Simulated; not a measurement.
**Sensitivity of the G0W0 gap of ZnIn2S4 (Fd-3m)**

Aim: change settings of a G0W0 run on ZnIn2S4 (Fd-3m) and see what moves.

Method: G0W0 on LDA, plane waves, PAW.

## 1. The structure

It takes space group Fd-3m (No. 227, cubic). Conventional cell: a = 10.590 Å, b = 10.590 Å, c = 10.590 Å, α = 90.00°, β = 90.00°, γ = 90.00°. Nearest to Zn lie 4 S at 2.37 Å. Nearest to In lie 6 S at 2.61 Å. Nearest to S lie 1 Zn at 2.37 Å and 3 In at 2.61 Å. Farther neighbours and most contacts between anions are not listed.

Geometry: measured cell, ions relaxed with LDA. The runs that relaxed it are not among those shown. The default PAW set here is soft_2. Its files were made with PBE.

## 2. The base run: 2×2×2 mesh, 464 empty bands, screening to 78 eV

G0W0 replaces the xc potential by the self-energy, built once from these orbitals. Only a window of levels is corrected, while the sums run over the empty bands that the input names.

File input.yaml:

```yaml
crystal:
  lattice:
    - [0.0, 5.295, 5.295]
    - [5.295, 0.0, 5.295]
    - [5.295, 5.295, 0.0]
  atoms:
    - { symbol: Zn, position: [0.5, 0.5, 0.5] }
    - { symbol: Zn, position: [0.75, 0.75, 0.75] }
    - { symbol: In, position: [0.125, 0.125, 0.125] }
    - { symbol: In, position: [0.625, 0.125, 0.125] }
    - { symbol: In, position: [0.125, 0.125, 0.625] }
    - { symbol: In, position: [0.125, 0.625, 0.125] }
    - { symbol: S, position: [0.3710358026, 0.3710358026, 0.3710358026] }
    - { symbol: S, position: [0.3631074077, 0.8789641974, 0.8789641974] }
    - { symbol: S, position: [0.3710358026, 0.3710358026, 0.8868925923] }
    - { symbol: S, position: [0.8789641974, 0.3631074077, 0.8789641974] }
    - { symbol: S, position: [0.8868925923, 0.3710358026, 0.3710358026] }
    - { symbol: S, position: [0.8789641974, 0.8789641974, 0.8789641974] }
    - { symbol: S, position: [0.3710358026, 0.8868925923, 0.3710358026] }
    - { symbol: S, position: [0.8789641974, 0.8789641974, 0.3631074077] }
kpoints:
  mp_grid: { grid: [2, 2, 2] }
hamiltonian:
  xc: lda
scf:
  occupations: { method: fixed }
gw:
  n_empty_bands: 464
  ecut_chi: 78
  qp_bands: [v4, c4]
  qp_kpoints: band_edges
  screening: { model: contour_deformation }
```

The run is started by

```console
$ dft run input.yaml --threads 3 --pin off --max-ram 92160MiB --backend cuda --events-out ev --progress --plain --runs-dir out --devices 1 --max-vram 13GiB
```

Numbers of over 12 decimals in the logs are rounded to 6 here.

The log of the run:

```text
GPUs: using 1 of 1 available (devices: 1).
Engine: dft, x86_64-unknown-linux-gnu
Pseudopotentials: kind: paw
Pseudopotential: Zn, paw, valence charge 12, recommended cutoff 420 eV (normal), Zn.paw
Pseudopotential: In, paw, valence charge 13, recommended cutoff 420 eV (normal), In.paw
Pseudopotential: S, paw, valence charge 6, recommended cutoff 420 eV (normal), S.paw
Functional definition: SPW92
  exchange = slater_x
  correlation = pw_c
device memory: the entry about to start is reckoned to put 4.5 GiB on a device that reports 55.5 GiB free (of which the cap on the GPU budget leaves the run 13.0 GiB)
GPU FFT provider: cuFFT
GPU libraries: cuBLAS 13.8.2, cuFFT 12.4.0, cuSOLVER 12.3.4
Crystal: 14 atoms, lattice volume = 296.912 Å³
Basis set: ecut = 420 eV, 5817 PW (Γ)
Bands: 76, of which v1, the nominal top of the filled ones, is band 62 counted from 1 (61 counted from 0)
Symmetry: 48 space group operations
Space group: Fd-3m (ITA 227), of the structure as read, at distance tolerance 6.7e-5 Å
k-points: 3 of 8
Non-local potential: Zn, projectors of the file, l = 0: 2, l = 1: 2, l = 2: 3, l = 3: 1
Non-local potential: In, projectors of the file, l = 0: 2, l = 1: 2, l = 2: 2, l = 3: 2
Non-local potential: S, projectors of the file, l = 0: 2, l = 1: 2, l = 2: 2
PAW form: soft (Blöchl's): semilocal exchange-correlation on the pseudo side does not see the compensation charge
PAW frozen core: Zn, regenerated for the run's functional, and the local potential with it (the file was generated under x = pbe(κ = 0.804, μ = 0.219515), c = pbe(β = 0.066725))
PAW frozen core: In, regenerated for the run's functional, and the local potential with it (the file was generated under x = pbe(κ = 0.804, μ = 0.219515), c = pbe(β = 0.066725))
PAW frozen core: S, regenerated for the run's functional, and the local potential with it (the file was generated under x = pbe(κ = 0.804, μ = 0.219515), c = pbe(β = 0.066725))
PAW one-centre angular grid: Zn, 590 points (default); XC on 64 Gauss nodes
PAW one-centre angular grid: In, 590 points (default); XC on 64 Gauss nodes
PAW one-centre angular grid: S, 110 points (default); XC on 64 Gauss nodes
Initial density: superposition of atomic densities (neutral atoms: chi_scale 0, normalization atom), corrected by the library's trained network
Initial wavefunctions: pseudopotential atomic-orbital guess
GPU buffer pool allocated for 157464 grid points (all kernels)
GPU transforms: local potential and band sums: pruned to the plane-wave sphere, on 50×54×54
Functional: x = slater, c = lda
SCF iter   1: F=—  HF=-35285.963482 eV  |F-HF|=—  |Δ(HF+E_count)|=         —  Δρ=7.25e-3  dr2=1.11e-1  ethr=1.77e-3  ⟨swp⟩=4.7  Hψ=743  notcnv=0  defer=31
[...]
NSCF: frozen V_eff on 1 k-points
device memory: the entry about to start is reckoned to put 1.4 GiB on a device that reports 60.3 GiB free (of which the cap on the GPU budget leaves the run 13.0 GiB)
NSCF: frozen V_eff on 1 k-points
SCF converged after 8 iterations
Free energy (F): -35285.924213 eV
Harris-Foulkes:  -35285.924213 eV  (|F-HF|=6.40e-10)
Internal energy: -35285.924213 eV  (E = F + TS)
E sigma→0 (E₀):  -35285.924213 eV
Fermi energy:    6.455378 eV
--- Per-component energies (eV) ---
  E_band       = -170.782684
  E_kinetic    = 2102.892996
  E_local      = -9932.441850  (includes V_loc(G=0)·N_el)
  E_nonlocal   = 2959.179957
  E_hartree    = 3993.345140
  E_xc         = -1891.249359
  E_vxc        = -1209.375289  (∫ρ·V_xc dr)
  E_paw        = -24140.521458  (= ΣΔE_a)
  E_vpaw       = -2077.733710  (= ΣTr[D̂ρ^β])
  E_aug_tail   = -0.000599  (compensation charges beyond the density's cutoff)
  E_ewald      = -8382.607051
  E_core_change = 5.478008  (= ΣΔE_core)
  E_smearing   = -0.000000  (= −TS)
  E_closure    = 0.000000  (closes the sum)
  Σ components = -35285.924213   (vs F -35285.924213, Δ=0.00e0)
--- Band table (eV) ---
  k-point 0: bands = [... 58 lower, 6.3725, 6.3858, 6.3858, 6.3858, 7.5790, 7.9954, 7.9954, 7.9954, ... 10 higher]
  k-point 1: bands = [... 58 lower, 6.0115, 6.0115, 6.4554, 6.4554, 8.8436, 9.2544, 9.2544, 9.5717, ... 10 higher]
  k-point 2: bands = [... 58 lower, 5.9285, 5.9285, 6.3404, 6.3404, 9.6015, 9.6015, 9.9439, 9.9439, ... 10 higher]
--- G₀W₀: contour deformation, 6 samples at zero and on the imaginary axis and 1 off it, 8 q-points, 464 empty bands' worth ---
  eigenvalues of the whole cell's RPA ε∞ on this k-mesh (on a slab, of 1 + 4πα/V) = 13.0808, 13.0808, 13.0808; static W/v taken at q = 0 is 0.076448
  bands read: the sum over 526 bands ends inside a degenerate multiplet in 2 slots, whose members it reads at an even weight; the widest, k=0: bands 526 to 528 (counted from 1) at 1/3 each
  gw.qp_kpoints: band_edges: 3 of 3 stored k-points solved, in 1 pass; an edge of the gap read off the rows below is read off those points alone
    ik  band        ε_KS         Σx   Σc(E_QP)       V_xc       Z   E_QP_lin       E_QP  E_QP is
     0    59      6.3725   -19.5638     2.5153   -16.8360  0.7354     6.1588     6.1600  root
     0    60      6.3858   -18.9178     2.4688   -16.2531  0.7347     6.1890     6.1900  root
     0    61      6.3858   -18.9178     2.4688   -16.2531  0.7347     6.1890     6.1900  root
     0    62      6.3858   -18.9178     2.4688   -16.2531  0.7347     6.1890     6.1900  root
     0    63      7.5790   -11.1018    -3.9388   -15.8650  0.7743     8.4262     8.4034  root
     0    64      7.9954    -9.8867    -3.5287   -13.9809  0.7736     8.5692     8.5608  root
     0    65      7.9954    -9.8867    -3.5287   -13.9809  0.7736     8.5692     8.5608  root
     0    66      7.9954    -9.8867    -3.5287   -13.9809  0.7736     8.5692     8.5608  root
[...]
2    63      9.6015   -10.9593    -4.0200   -15.7304  0.7604    10.3728    10.3526  root
     2    64      9.6015   -10.9593    -4.0200   -15.7304  0.7604    10.3728    10.3526  root
     2    65      9.9439   -10.9879    -4.0777   -15.8316  0.7542    10.7318    10.7098  root
     2    66      9.9439   -10.9879    -4.0777   -15.8316  0.7542    10.7318    10.7098  root
```

The job ended after 17 s (1 × NVIDIA H100 80GB HBM3 (shared by 6 runs) with 3 threads of AMD EPYC 7R13 (Zen 3), shared host; peak memory 1.5 GiB; 9.8 s of CPU time).

Reading the cycles: dr2 is the Hartree energy of the density residual (eV), the measure of convergence; HF is the Harris–Foulkes estimate of the energy, which meets the free energy F at convergence.

Numbers from this step:

| Item | Value |
| --- | --- |
| bands summed | 526 |
| RPA ε∞ on this mesh (eigenvalues) | 13.08, 13.08, 13.08 |
| plane waves in the screening matrix | 459 |
| q-points in the mesh | 8 |
| G0W0 gap on the mesh | 2.150 eV |
| k of the valence top | 0, 0, -0.5 |
| k of the conduction bottom | 0, 0, 0 |
| starting gap on the mesh | 1.124 eV |
| Z at the valence top | 0.7371 |
| Z at the conduction bottom | 0.7743 |
| least direct G0W0 gap on the computed points | 2.213 eV |

The gap on the mesh goes from 1.12 eV to 2.15 eV, a correction of +1.03 eV. Between the two edge states, bare exchange in place of the xc potential would open the gap by 7.44 eV, and correlation takes back 6.41 eV.

## 3. Variant: guard bands

Changes to input.yaml since step 2:

```diff
@@ -27,4 +27,4 @@
 gw:
-  n_empty_bands: 464
-  ecut_chi: 78
+  n_empty_bands: 482
+  ecut_chi: 80
   qp_bands: [v4, c4]
@@ -32 +32,2 @@
   screening: { model: contour_deformation }
+  n_guard_bands: 12
```

The log of the run:

```text
GPUs: using 1 of 1 available (devices: 1).
[...]
GPU FFT provider: cuFFT
GPU libraries: cuBLAS 13.8.2, cuFFT 12.4.0, cuSOLVER 12.3.4
Crystal: 14 atoms, lattice volume = 296.912 Å³
Basis set: ecut = 420 eV, 5817 PW (Γ)
Bands: 76, of which v1, the nominal top of the filled ones, is band 62 counted from 1 (61 counted from 0)
Symmetry: 48 space group operations
[...]
k-points: 3 of 8
[...]
GPU buffer pool allocated for 157464 grid points (all kernels)
[...]
SCF iter   1: F=—  HF=-35285.963482 eV  |F-HF|=—  |Δ(HF+E_count)|=         —  Δρ=7.25e-3  dr2=1.11e-1  ethr=1.77e-3  ⟨swp⟩=4.7  Hψ=743  notcnv=0  defer=31
[...]
SCF iter   8: F=-35285.924213 eV  HF=-35285.924213 eV  |F-HF|=6.40e-10  |Δ(HF+E_count)|=   2.97e-8  Δρ=1.19e-6  dr2=6.97e-9  ethr=8.06e-11  ⟨swp⟩=10.3  Hψ=836  notcnv=0
SCF 1 converged in 8 iterations: F = -35285.924213 eV  dr2 = 6.97e-9
[...]
NSCF: frozen V_eff on 3 k-points
[...]
G₀W₀ screening: q 1/3
[... further progress lines ...]
[...]
SCF converged after 8 iterations
Free energy (F): -35285.924213 eV
[...]
Internal energy: -35285.924213 eV  (E = F + TS)
E sigma→0 (E₀):  -35285.924213 eV
Fermi energy:    6.455378 eV
[...]
--- Band table (eV) ---
  k-point 0: bands = [... 58 lower, 6.3725, 6.3858, 6.3858, 6.3858, 7.5790, 7.9954, 7.9954, 7.9954, ... 10 higher]
  k-point 1: bands = [... 58 lower, 6.0115, 6.0115, 6.4554, 6.4554, 8.8436, 9.2544, 9.2544, 9.5717, ... 10 higher]
  k-point 2: bands = [... 58 lower, 5.9285, 5.9285, 6.3404, 6.3404, 9.6015, 9.6015, 9.9439, 9.9439, ... 10 higher]
[...]
0    59      6.3725   -19.5638     2.5034   -16.8360  0.7352     6.1467     6.1480  root
     0    60      6.3858   -18.9178     2.4563   -16.2531  0.7345     6.1763     6.1775  root
     0    61      6.3858   -18.9178     2.4563   -16.2531  0.7345     6.1763     6.1775  root
     0    62      6.3858   -18.9178     2.4563   -16.2531  0.7345     6.1763     6.1775  root
     0    63      7.5790   -11.1018    -3.9511   -15.8650  0.7742     8.4130     8.3912  root
     0    64      7.9954    -9.8867    -3.5382   -13.9809  0.7735     8.5593     8.5513  root
     0    65      7.9954    -9.8867    -3.5382   -13.9809  0.7735     8.5593     8.5513  root
     0    66      7.9954    -9.8867    -3.5382   -13.9809  0.7735     8.5593     8.5513  root
[...]
2    63      9.6015   -10.9593    -4.0321   -15.7304  0.7602    10.3599    10.3405  root
     2    64      9.6015   -10.9593    -4.0321   -15.7304  0.7602    10.3599    10.3405  root
     2    65      9.9439   -10.9879    -4.0905   -15.8316  0.7540    10.7182    10.6970  root
     2    66      9.9439   -10.9879    -4.0905   -15.8316  0.7540    10.7182    10.6970  root
```

It took 15 s on 1 × NVIDIA H100 80GB HBM3 (shared by 6 runs) with 3 threads; peak memory 1.5 GiB.

The G0W0 gap on the mesh is 2.150 eV.

Against the base:

```tsv
setting	base	variant
empty bands	464	482
screening cutoff (eV)	78	80
n guard bands	-	12
```

```tsv
quantity	variant	base
starting gap on the mesh	1.124	1.124
G0W0 gap on the mesh	2.150	2.150
least direct G0W0 gap on the computed points	2.214	2.213
Z at the valence top	0.737	0.737
Z at the conduction bottom	0.774	0.774
```

## 4. Summary of results

```json
{
  "base": "2.15 eV, 17 s",
  "guard bands": "2.15 eV, 15 s"
}
```

In words: Guard bands: the gap moves by −0.0002 eV. The variant differs from the base in empty bands, screening cutoff and n guard bands together, so the change can't be laid to one of them. All runs here use a coarse mesh and modest cutoffs; they test settings and are not final values. The 2×2×2 mesh is coarse for this cell (its supercell is 15 Å along the shortest edge). The RPA ε∞ on it, from the LDA start, is 13.08; such meshes misread the long-range screening, most where the gap is narrow. The many-body steps are scalar-relativistic: spin-orbit coupling is not in them.

[Paths, hosts, dates, memory and timing lines, banners, echoed tables and standing remarks are left out of the program output.]

[Logs are printed without paths, hosts, clocks, repeated set-up lines and the standing remarks that a program may print on its own settings, such as how far it seeks lower states.]

[Runs of the session that timed out or met a known fault of the program may be left out.]

[Cells called generated may have been cut or substituted from an entry of the Crystallography Open Database or the Materials Project.]

[Hosts, paths, dates, database ids (printed as entryN), source tags and the programs' standing remarks are cut or masked in the printed files.]
